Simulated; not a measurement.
# SrBiClO2 (model structure): what the settings do to the optical spectrum

How far do the settings move the optical read-outs of SrBiClO2 (model structure)? The cell was made here by substitution or stacking, whether or not such a phase is known.

Calculated with an electronic-structure code; DFT, PBE, plane-wave PAW, default files, scalar-relativistic, independent-particle optical response without local fields.

**1. The starting structure**

The cell holds 5 atoms: 1 Bi, 1 Sr, 1 Cl and 2 O. Its edges and angles: a = 5.619 Å, b = 8.884 Å, c = 32.054 Å, α = 90.0°, β = 90.0°, γ = 18.4°. All Ba replaced by Sr in a single layer of BaBiClO2. Vacuum lies along c. The height across the vacuum is the one that the program set for its solve, not the one typed.

**2. Relaxation**

Spectra hang on bond lengths, so the cell is first brought to its minimum.

This step: DFT, PBE, plane-wave PAW, default files, scalar-relativistic, relaxation.

File input.yaml:

```yaml
crystal:
  lattice:
    - [5.61868564, 0.0, 0.0]
    - [8.42802845, 2.80934282, 0.0]
    - [0.0, 0.0, 20.25540317]
  atoms:
    - { symbol: Bi, position: [0.0, 0.0, 0.39812349] }
    - { symbol: Sr, position: [0.5, 0.0, 0.52331629] }
    - { symbol: Cl, position: [0.0, 0.0, 0.60187651] }
    - { symbol: O, position: [0.5, 0.5, 0.44357986] }
    - { symbol: O, position: [0.0, 0.5, 0.44357986] }
  periodic: [true, true, false]
kpoints:
  mp_grid: { grid: [15, 15, 1] }
scf:
  occupations: { method: fermi_dirac, width: 0.05 }
hamiltonian:
  xc: pbe
  pseudopotentials: { kind: paw }
output:
  forces: true
  stress: true
relax:
  f_tol: 0.02
  max_steps: 50
  cell: {}
```

On the command line:

```console
$ dft run input.yaml --threads 4 --pin off --max-ram 8192MiB --backend cpu --events-out ev --progress --plain --runs-dir out
```

Numbers of over 12 decimals in the logs are rounded to 6 here.

The program printed:

```text
[...]
cell:  # Å, volume = 512.8526 Å³
    - [5.656774, 1.0067792377022818e-8, 0]
    - [8.485161, 2.828387, 0]
    - [0, 0, 32.054199]
  atoms:
    - { symbol: Bi, position: [0, 0, 0.254137] }
    - { symbol: Sr, position: [0.5, 0, 0.332671] }
    - { symbol: Cl, position: [0, 0, 0.370254] }
    - { symbol: O, position: [0.500000, 0.5, 0.283072] }
    - { symbol: O, position: [1.1102230246251565e-16, 0.5, 0.283072] }
[key lines of the parts left out:]
SCF converged after 7 iterations
Free energy (F): -18159.747501 eV
Fermi energy:    -4.739727 eV
P = ½ c Tr σ = 0.0322 N/m
```

It took 34 s on 4 threads of AMD EPYC 9R45, shared host; peak memory 1 GiB; 2.2 min of CPU time.

With the open boundary the program solves in a cell lengthened to 32.1 Å along the normal; volumes below are of that cell.

Step by step:

| step | energy less that of the first step (eV) | largest force component (eV/Å) | volume (Å³) |
| --- | --- | --- | --- |
| 1 | 0.0000 | 0.9872 | 505.97 |
| 2 | -0.1608 | 0.3425 | 506.92 |
| 3 | -0.1947 | 0.0542 | 512.13 |
| 4 | -0.1952 | 0.0070 | 512.32 |
| 5* | -0.1975 | 0.0071 | 512.32 |
| 6 | -0.1974 | 0.0012 | 512.85 |
| 7* | -0.1975 | 0.0012 | 512.85 |

Relaxation steps marked * repeat the geometry before them on a plane-wave basis chosen anew for their cell, so energy and pressure can jump there.

The run keeps the 8 symmetry operations that it works with, so distortions that break them were not tested.

| cell as run | before | after | change |
| --- | --- | --- | --- |
| a (Å) | 5.619 | 5.657 | +0.7 % |
| b (Å) | 8.884 | 8.944 | +0.7 % |

The atoms that moved most (Å, along periodic axes as changes of fractional coordinates times the final cell, across vacuum about the mean position):

| atom | dx | dy | dz | length |
| --- | --- | --- | --- | --- |
| Cl3 | 0.000 | 0.000 | -0.323 | 0.323 |
| O4 | 0.000 | 0.000 | 0.089 | 0.089 |
| O5 | 0.000 | 0.000 | 0.089 | 0.089 |
| Bi1 | 0.000 | 0.000 | 0.082 | 0.082 |
| Sr2 | 0.000 | 0.000 | 0.064 | 0.064 |

The relaxation ends with a largest force component of 0.0012 eV/Å.

**3. Spectrum**

With the density converged, the vertical transitions are summed over the zone.

This step: DFT, PBE, plane-wave PAW, default files, scalar-relativistic, independent-particle optical response without local fields.

File input.yaml:

```yaml
crystal:
  lattice:
    - [5.6567740252, 1.01e-08, 0.0]
    - [8.4851610328, 2.8283870277, 0.0]
    - [0.0, 0.0, 32.0541991344]
  atoms:
    - { symbol: Bi, position: [0.0, 0.0, 0.2541370684] }
    - { symbol: Sr, position: [0.5, 0.0, 0.3326709727] }
    - { symbol: Cl, position: [0.0, 0.0, 0.3702543255] }
    - { symbol: O, position: [0.5, 0.5, 0.2830720502] }
    - { symbol: O, position: [0.0, 0.5, 0.2830720502] }
  periodic: [true, true, false]
kpoints:
  mp_grid: { grid: [15, 15, 1] }
scf:
  occupations: { method: fixed }
hamiltonian:
  xc: pbe
  pseudopotentials: { kind: paw }
output:
  optics:
    e_range: [0, 20]
    de: 0.05
    sigma: 0.1
    nscf_kmesh: { grid: [20, 20, 1] }
    bands: { spectra_wanted_up_to: 20 }
```

The program printed:

```text
[...]
Crystal: 5 atoms, lattice volume = 512.853 Å³
Basis set: ecut = 420 eV, 10043 PW (Γ), FFT grids on a1−a2, 2a1−a2, a3
Bands: 27, of which v1, the nominal top of the filled ones, is band 22 counted from 1 (21 counted from 0)
[...]
k-points: 36 of 225
[...]
SCF 1 converged in 11 iterations: F = -18159.747575 eV  dr2 = 7.52e-12
[...]
SCF converged after 11 iterations
Free energy (F): -18159.747575 eV
[...]
Fermi energy:    -5.297952 eV
[...]
(head of the table of spectra)
# eps_inf(xx yy zz) = 1.850522 1.850522 1.620191
# eps_inf_bands = all
# eps_inf_summed_bands(xx yy zz) = 1.839091 1.839091 1.608231
# eps_inf_completed(xx yy zz) = 1.850522 1.850522 1.620191
# k_sum = mesh_cells
# eps2_relative_error = 0.0051
# eps_inf_relative_error = 0.0045
# f_sum_n_eff(xx yy zz) = 33.771977 33.771977 33.498879 of n_electrons = 44.000000
# f_sum_n_eff_momentum_only(xx yy zz) = 30.652866 30.652866 30.594972
# n_bands = 167
# n_bands_set_by = photon_energy
# valid_up_to_ev = 28.310097
# evaluated_top_ev = 63.000000
# all_electron_strengths = true
# band_completion = completed
# lanczos_steps = 5
# wanted_up_to_ev = 20.000000
# change_inside_cells = 0.0001 (estimated)
```

It took 2.7 min on 4 threads; peak memory 3.8 GiB; 10 min of CPU time.

This step gave:

| Quantity | Value |
| --- | --- |
| static polarisability along x | 2.170 Å |
| onset (0.5 % absorbance, or the direct gap if higher) | 1.681 eV |
| strongest absorbance peak | 9.104 eV |
| peak absorbance | 13.39 % |
| least direct gap on the mesh | 1.532 eV |
| bands summed | 167 |
| spectra valid up to | 28.31 eV |
| program's estimate of the k-sum error in Im epsilon | 0.51 % |
| electrons in the f-sum | 33.77 |

The absorbance of the free sheet, E ∥ x or y has structure finer than the step of the table below, so its rows give means over 0.5 eV, whole bins alone (the curve runs from 0 to 20 eV). Peaks (eV: height): 4.40: 7.40, 4.75: 7.34, 5.55: 11.1, 7.60: 10.3, 9.10: 13.4, 14.35: 8.83, 17.45: 6.63.

Table of absorbance of the free sheet, E ∥ x or y by photon energy; means over each step:

| photon energy (eV) | absorbance of the free sheet, E ∥ x or y (%) |
| --- | --- |
| 1.0 | 0 |
| 1.5 | 0.188 |
| 2.0 | 0.876 |
| 2.5 | 0.745 |
| 3.0 | 0.623 |
| 3.5 | 1.17 |
| 4.0 | 4.18 |
| 4.5 | 6.57 |
| 5.0 | 6.92 |
| 5.5 | 10.1 |
| 6.0 | 9.33 |
| 6.5 | 8.41 |
| 7.0 | 8.04 |
| 7.5 | 8.90 |
| 8.0 | 9.32 |
| 8.5 | 9.36 |
| 9.0 | 11.2 |
| 9.5 | 9.80 |
| 10.0 | 8.04 |
| 10.5 | 7.34 |
| 11.0 | 5.83 |
| 11.5 | 5.83 |
| 12.0 | 5.46 |
| 12.5 | 6.08 |
| 13.0 | 5.93 |
| 13.5 | 6.47 |
| 14.0 | 7.52 |
| 14.5 | 7.82 |
| 15.0 | 6.76 |
| 15.5 | 5.97 |
| 16.0 | 5.21 |
| 16.5 | 5.39 |
| 17.0 | 5.91 |
| 17.5 | 6.33 |
| 18.0 | 5.75 |
| 18.5 | 4.45 |
| 19.0 | 3.72 |
| 19.5 | 3.62 |

**4. Functional LDA**

The cell stays as it is, so only the potential changes with the functional.

This step: DFT, LDA, plane-wave PAW, default files, scalar-relativistic, independent-particle optical response without local fields.

input.yaml: that of step 3 with these lines changed.

```diff
@@ -17,3 +17,3 @@
 hamiltonian:
-  xc: pbe
+  xc: lda
   pseudopotentials: { kind: paw }
```

The program printed:

```text
[...]
Crystal: 5 atoms, lattice volume = 512.853 Å³
Basis set: ecut = 420 eV, 10043 PW (Γ), FFT grids on a1−a2, 2a1−a2, a3
Bands: 27, of which v1, the nominal top of the filled ones, is band 22 counted from 1 (21 counted from 0)
[...]
k-points: 36 of 225
[...]
SCF 1 converged in 12 iterations: F = -17689.279281 eV  dr2 = 8.98e-13
[...]
SCF converged after 12 iterations
Free energy (F): -17689.279281 eV
[...]
Fermi energy:    -5.569792 eV
[...]
(head of the table of spectra)
# eps_inf(xx yy zz) = 1.884563 1.884563 1.632491
# eps_inf_bands = all
# eps_inf_summed_bands(xx yy zz) = 1.873207 1.873207 1.620606
# eps_inf_completed(xx yy zz) = 1.884563 1.884563 1.632491
# k_sum = mesh_cells
# eps2_relative_error = 0.0062
# eps_inf_relative_error = 0.0044
# f_sum_n_eff(xx yy zz) = 33.830284 33.830284 33.538539 of n_electrons = 44.000000
# f_sum_n_eff_momentum_only(xx yy zz) = 30.806032 30.806032 30.753798
# n_bands = 165
# n_bands_set_by = photon_energy
# valid_up_to_ev = 28.189234
# evaluated_top_ev = 62.800000
# all_electron_strengths = true
# band_completion = completed
# lanczos_steps = 5
# wanted_up_to_ev = 20.000000
# change_inside_cells = 0.0001 (estimated)
```

Wall time 2.7 min (4 threads); peak memory 3.8 GiB; 10 min of CPU time.

This step gave:

| Property | Result |
| --- | --- |
| static polarisability along x | 2.256 Å |
| onset (0.5 % absorbance, or the direct gap if higher) | 1.628 eV |
| strongest absorbance peak | 8.976 eV |
| peak absorbance | 12.67 % |
| least direct gap on the mesh | 1.454 eV |
| bands summed | 165 |
| spectra valid up to | 28.19 eV |
| program's estimate of the k-sum error in Im epsilon | 0.62 % |
| electrons in the f-sum | 33.83 |

The absorbance of the free sheet has structure finer than the step of the table below, so its rows give means over 1 eV, whole bins alone (the curve runs from 0 to 20 eV). Peaks (eV: height): base run 4.4: 7.40, 4.8: 7.34, 5.5: 11.1, 7.6: 10.3, 9.1: 13.4, 14.3: 8.83, 17.4: 6.63; functional LDA 4.7: 7.29, 5.5: 11.9, 7.5: 11.0, 9.0: 12.6, 14.4: 8.17, 17.4: 6.55.

The runs together. Absorbance of the free sheet against photon energy; means over each step:

| photon energy (eV) | base run (%) | functional LDA (%) |
| --- | --- | --- |
| 1 | 0.00364 | 0.0136 |
| 2 | 0.722 | 0.741 |
| 3 | 0.662 | 0.714 |
| 4 | 4.21 | 4.59 |
| 5 | 7.35 | 7.47 |
| 6 | 9.47 | 9.95 |
| 7 | 8.13 | 9.02 |
| 8 | 9.42 | 9.70 |
| 9 | 10.6 | 10.6 |
| 10 | 8.10 | 7.88 |
| 11 | 6.27 | 5.96 |
| 12 | 5.67 | 5.67 |
| 13 | 6.18 | 6.21 |
| 14 | 7.43 | 7.42 |
| 15 | 6.74 | 6.39 |
| 16 | 5.35 | 5.31 |
| 17 | 5.95 | 6.05 |
| 18 | 5.62 | 5.25 |
| 19 | 3.78 | 3.74 |

The static polarisability goes from 2.17 to 2.26 Å, the least direct gap goes from 1.53 to 1.45 eV, the onset goes from 1.68 to 1.63 eV and the strongest peak goes from 9.10 to 8.98 eV, at about the same cost.

**5. Line width, 0.03 eV**

Only the lines' width or shape changes, not the transitions.

This step: DFT, PBE, plane-wave PAW, default files, scalar-relativistic, independent-particle optical response without local fields.

input.yaml: that of step 4 with these lines changed.

```diff
@@ -17,3 +17,3 @@
 hamiltonian:
-  xc: lda
+  xc: pbe
   pseudopotentials: { kind: paw }
@@ -23,3 +23,3 @@
     de: 0.05
-    sigma: 0.1
+    sigma: 0.03
     nscf_kmesh: { grid: [20, 20, 1] }
```

The program printed:

```text
[...]
Crystal: 5 atoms, lattice volume = 512.853 Å³
Basis set: ecut = 420 eV, 10043 PW (Γ), FFT grids on a1−a2, 2a1−a2, a3
Bands: 27, of which v1, the nominal top of the filled ones, is band 22 counted from 1 (21 counted from 0)
[...]
k-points: 36 of 225
[...]
SCF 1 converged in 11 iterations: F = -18159.747575 eV  dr2 = 7.52e-12
[...]
SCF converged after 11 iterations
Free energy (F): -18159.747575 eV
[...]
Fermi energy:    -5.297952 eV
[...]
(head of the table of spectra)
# eps_inf(xx yy zz) = 1.850333 1.850333 1.620068
# eps_inf_bands = all
# eps_inf_summed_bands(xx yy zz) = 1.838654 1.838654 1.607861
# eps_inf_completed(xx yy zz) = 1.850333 1.850333 1.620068
# k_sum = mesh_cells
# eps2_relative_error = 0.0014
# eps_inf_relative_error = 0.0045
# f_sum_n_eff(xx yy zz) = 33.595288 33.595288 33.334554 of n_electrons = 44.000000
# f_sum_n_eff_momentum_only(xx yy zz) = 30.583114 30.583114 30.529229
# n_bands = 165
# n_bands_set_by = photon_energy
# valid_up_to_ev = 28.241592
# evaluated_top_ev = 62.500000
# all_electron_strengths = true
# band_completion = completed
# lanczos_steps = 5
# wanted_up_to_ev = 20.000000
# change_inside_cells = 0.0001 (estimated)
```

Elapsed: 3 min, on 4 threads; peak memory 3.8 GiB; 11 min of CPU time.

Read-outs, printed or worked out from the files:

| Property | Result |
| --- | --- |
| static polarisability along x | 2.169 Å |
| onset (0.5 % absorbance, or the direct gap if higher) | 1.708 eV |
| strongest absorbance peak | 9.063 eV |
| peak absorbance | 15.85 % |
| least direct gap on the mesh | 1.532 eV |
| spectra valid up to | 28.24 eV |
| program's estimate of the k-sum error in Im epsilon | 0.14 % |
| electrons in the f-sum | 33.60 |

The absorbance of the free sheet has structure finer than the step of the table below, so its rows give means over 0.5 eV, whole bins alone (the curve runs from 0 to 20 eV). Peaks (eV: height): base run 4.40: 7.40, 4.75: 7.34, 5.55: 11.1, 7.60: 10.3, 9.10: 13.4, 14.35: 8.83, 17.45: 6.63; line width, 0.03 eV 4.70: 9.79, 5.55: 12.1, 7.65: 10.7, 8.15: 10.5, 9.05: 15.6, 10.55: 9.20, 14.35: 9.68.

The runs together. The absorbance of the free sheet by photon energy; means over each step:

| photon energy (eV) | base run (%) | line width, 0.03 eV (%) |
| --- | --- | --- |
| 1.0 | 0 | 0 |
| 1.5 | 0.188 | 0.170 |
| 2.0 | 0.876 | 0.898 |
| 2.5 | 0.745 | 0.744 |
| 3.0 | 0.623 | 0.620 |
| 3.5 | 1.17 | 1.10 |
| 4.0 | 4.18 | 4.17 |
| 4.5 | 6.57 | 6.74 |
| 5.0 | 6.92 | 6.79 |
| 5.5 | 10.1 | 10.1 |
| 6.0 | 9.33 | 9.31 |
| 6.5 | 8.41 | 8.40 |
| 7.0 | 8.04 | 8.02 |
| 7.5 | 8.90 | 9.00 |
| 8.0 | 9.32 | 9.28 |
| 8.5 | 9.36 | 9.29 |
| 9.0 | 11.2 | 11.3 |
| 9.5 | 9.80 | 9.74 |
| 10.0 | 8.04 | 8.05 |
| 10.5 | 7.34 | 7.31 |
| 11.0 | 5.83 | 5.79 |
| 11.5 | 5.83 | 5.86 |
| 12.0 | 5.46 | 5.42 |
| 12.5 | 6.08 | 6.10 |
| 13.0 | 5.93 | 5.91 |
| 13.5 | 6.47 | 6.49 |
| 14.0 | 7.52 | 7.53 |
| 14.5 | 7.82 | 7.80 |
| 15.0 | 6.76 | 6.76 |
| 15.5 | 5.97 | 5.98 |
| 16.0 | 5.21 | 5.20 |
| 16.5 | 5.39 | 5.37 |
| 17.0 | 5.91 | 5.91 |
| 17.5 | 6.33 | 6.32 |
| 18.0 | 5.75 | 5.76 |
| 18.5 | 4.45 | 4.43 |
| 19.0 | 3.72 | 3.71 |
| 19.5 | 3.62 | 3.63 |

The static polarisability stays at 2.17 Å, the least direct gap stays at 1.53 eV, the onset goes from 1.68 to 1.71 eV and the strongest peak goes from 9.10 to 9.06 eV, at about the same cost.

**6. A changed input**

In this try the input is made faulty on purpose, to show what that does.

input.yaml: that of step 5 with these lines changed.

```diff
@@ -16,2 +16,3 @@
   occupations: { method: fixed }
+  max_iter: 60
 hamiltonian:
@@ -23,4 +24,5 @@
     de: 0.05
-    sigma: 0.03
-    nscf_kmesh: { grid: [20, 20, 1] }
+    sigma: 0.1
+    nscf_kmesh: { grid: [1, 1, 1] }
     bands: { spectra_wanted_up_to: 20 }
+    kdotp_interpolation: "off"
```

The program printed:

```text
[...]
Crystal: 5 atoms, lattice volume = 512.853 Å³
Basis set: ecut = 420 eV, 10043 PW (Γ), FFT grids on a1−a2, 2a1−a2, a3
Bands: 27, of which v1, the nominal top of the filled ones, is band 22 counted from 1 (21 counted from 0)
Symmetry: 8 space group operations
[...]
k-points: 36 of 225
[...]
SCF iter   1: F=—  HF=-18159.745994 eV  |F-HF|=—  |Δ(HF+E_count)|=         —  Δρ=1.14e-3  dr2=1.87e-2  ethr=1.77e-3  ⟨swp⟩=7.1  Hψ=5188  notcnv=0  defer=106
[...]
SCF iter  11: F=-18159.747575 eV  HF=-18159.747575 eV  |F-HF|=5.09e-11  |Δ(HF+E_count)|=  5.82e-11  Δρ=2.96e-8  dr2=7.52e-12  ethr=1.00e-12  ⟨swp⟩=22.5  Hψ=7354  notcnv=0
SCF 1 converged in 11 iterations: F = -18159.747575 eV  dr2 = 7.52e-12
[...]
NSCF: frozen V_eff on 1 k-points
SCF converged after 11 iterations
Free energy (F): -18159.747575 eV
[...]
Internal energy: -18159.747575 eV  (E = F + TS)
E sigma→0 (E₀):  -18159.747575 eV
Fermi energy:    -5.297952 eV
[...]
--- Band table (eV; the first three rows and the last of 36) ---
  k-point 0: bands = [... 18 lower, -6.6140, -5.9753, -5.9753, -5.7845, -4.2528, -1.5284 (-1.5664°), -0.6824, 0.0139, ... 1 higher]
  k-point 1: bands = [... 18 lower, -6.6135, -6.1456, -5.9548, -5.7205, -4.0490, -1.4589 (-1.4930°), -0.6403, 0.0579, ... 1 higher]
  k-point 2: bands = [... 18 lower, -6.6534, -6.4210, -5.8971, -5.7072, -3.5041, -1.3022 (-1.3178°), -0.6662, -0.0633, ... 1 higher]
  k-point 35: bands = [... 18 lower, -6.6321, -6.5532, -6.4486, -5.7573, -2.1546, -1.4748, 0.4780 (0.4510°), 0.8576, ... 1 higher]
  ° read free of the cell's end (the report's vacuum.weakly_bound_levels)
```

It took 9.8 s on 4 threads; peak memory 1 GiB.

The run finished. A setting was moved off its sound value on purpose, so it serves as a test and not as the result.

The fault put into the input: one k-point with the interpolation off (output.optics.kdotp_interpolation = "off" and output.optics.nscf_kmesh.grid = [1, 1, 1]).

The base run's input doesn't have this fault.

The static polarisability goes from 2.17 to 5.18 Å and the least direct gap stays at 1.53 eV, in 6.0 % of the base run's time.

The absorbance of the free sheet has structure finer than the step of the table below, so its rows give means over 0.5 eV, whole bins alone (the curve runs from 0 to 20 eV). Peaks (eV: height): sound run 4.40: 7.40, 4.75: 7.34, 5.55: 11.1, 7.60: 10.3, 9.10: 13.4, 14.35: 8.83, 17.45: 6.63; this run 1.75: 29.6, 5.10: 42.0, 6.60: 27.8, 7.10: 33.5, 7.40: 35.2, 9.05: 35.0, 14.90: 38.5.

The runs together. The absorbance of the free sheet by photon energy; means over each step:

| photon energy (eV) | sound run (%) | this run (%) |
| --- | --- | --- |
| 1.0 | 0 | 0 |
| 1.5 | 0.188 | 7.57 |
| 2.0 | 0.876 | 4.80 |
| 2.5 | 0.745 | 1.89 |
| 3.0 | 0.623 | 0 |
| 3.5 | 1.17 | 0 |
| 4.0 | 4.18 | 0.00209 |
| 4.5 | 6.57 | 0.599 |
| 5.0 | 6.92 | 17.4 |
| 5.5 | 10.1 | 1.15 |
| 6.0 | 9.33 | 8.42 |
| 6.5 | 8.41 | 15.5 |
| 7.0 | 8.04 | 14.6 |
| 7.5 | 8.90 | 15.8 |
| 8.0 | 9.32 | 6.11 |
| 8.5 | 9.36 | 6.25 |
| 9.0 | 11.2 | 16.9 |
| 9.5 | 9.80 | 2.37 |
| 10.0 | 8.04 | 2.62 |
| 10.5 | 7.34 | 0.956 |
| 11.0 | 5.83 | 3.46 |
| 11.5 | 5.83 | 3.66 |
| 12.0 | 5.46 | 3.82 |
| 12.5 | 6.08 | 13.7 |
| 13.0 | 5.93 | 5.65 |
| 13.5 | 6.47 | 10.9 |
| 14.0 | 7.52 | 9.97 |
| 14.5 | 7.82 | 7.33 |
| 15.0 | 6.76 | 18.4 |
| 15.5 | 5.97 | 2.47 |
| 16.0 | 5.21 | 0.997 |
| 16.5 | 5.39 | 2.92 |
| 17.0 | 5.91 | 4.63 |
| 17.5 | 6.33 | 8.14 |
| 18.0 | 5.75 | 2.19 |
| 18.5 | 4.45 | 5.81 |
| 19.0 | 3.72 | 2.16 |
| 19.5 | 3.62 | 2.72 |

(Continued in part 2 of 2.)

[Logs are printed without paths, hosts, clocks, repeated set-up lines and the standing remarks that a program may print on its own settings, such as how far it seeks lower states.]

[Hosts, paths, dates, database ids (printed as entryN), source tags and the programs' standing remarks are cut or masked in the printed files.]
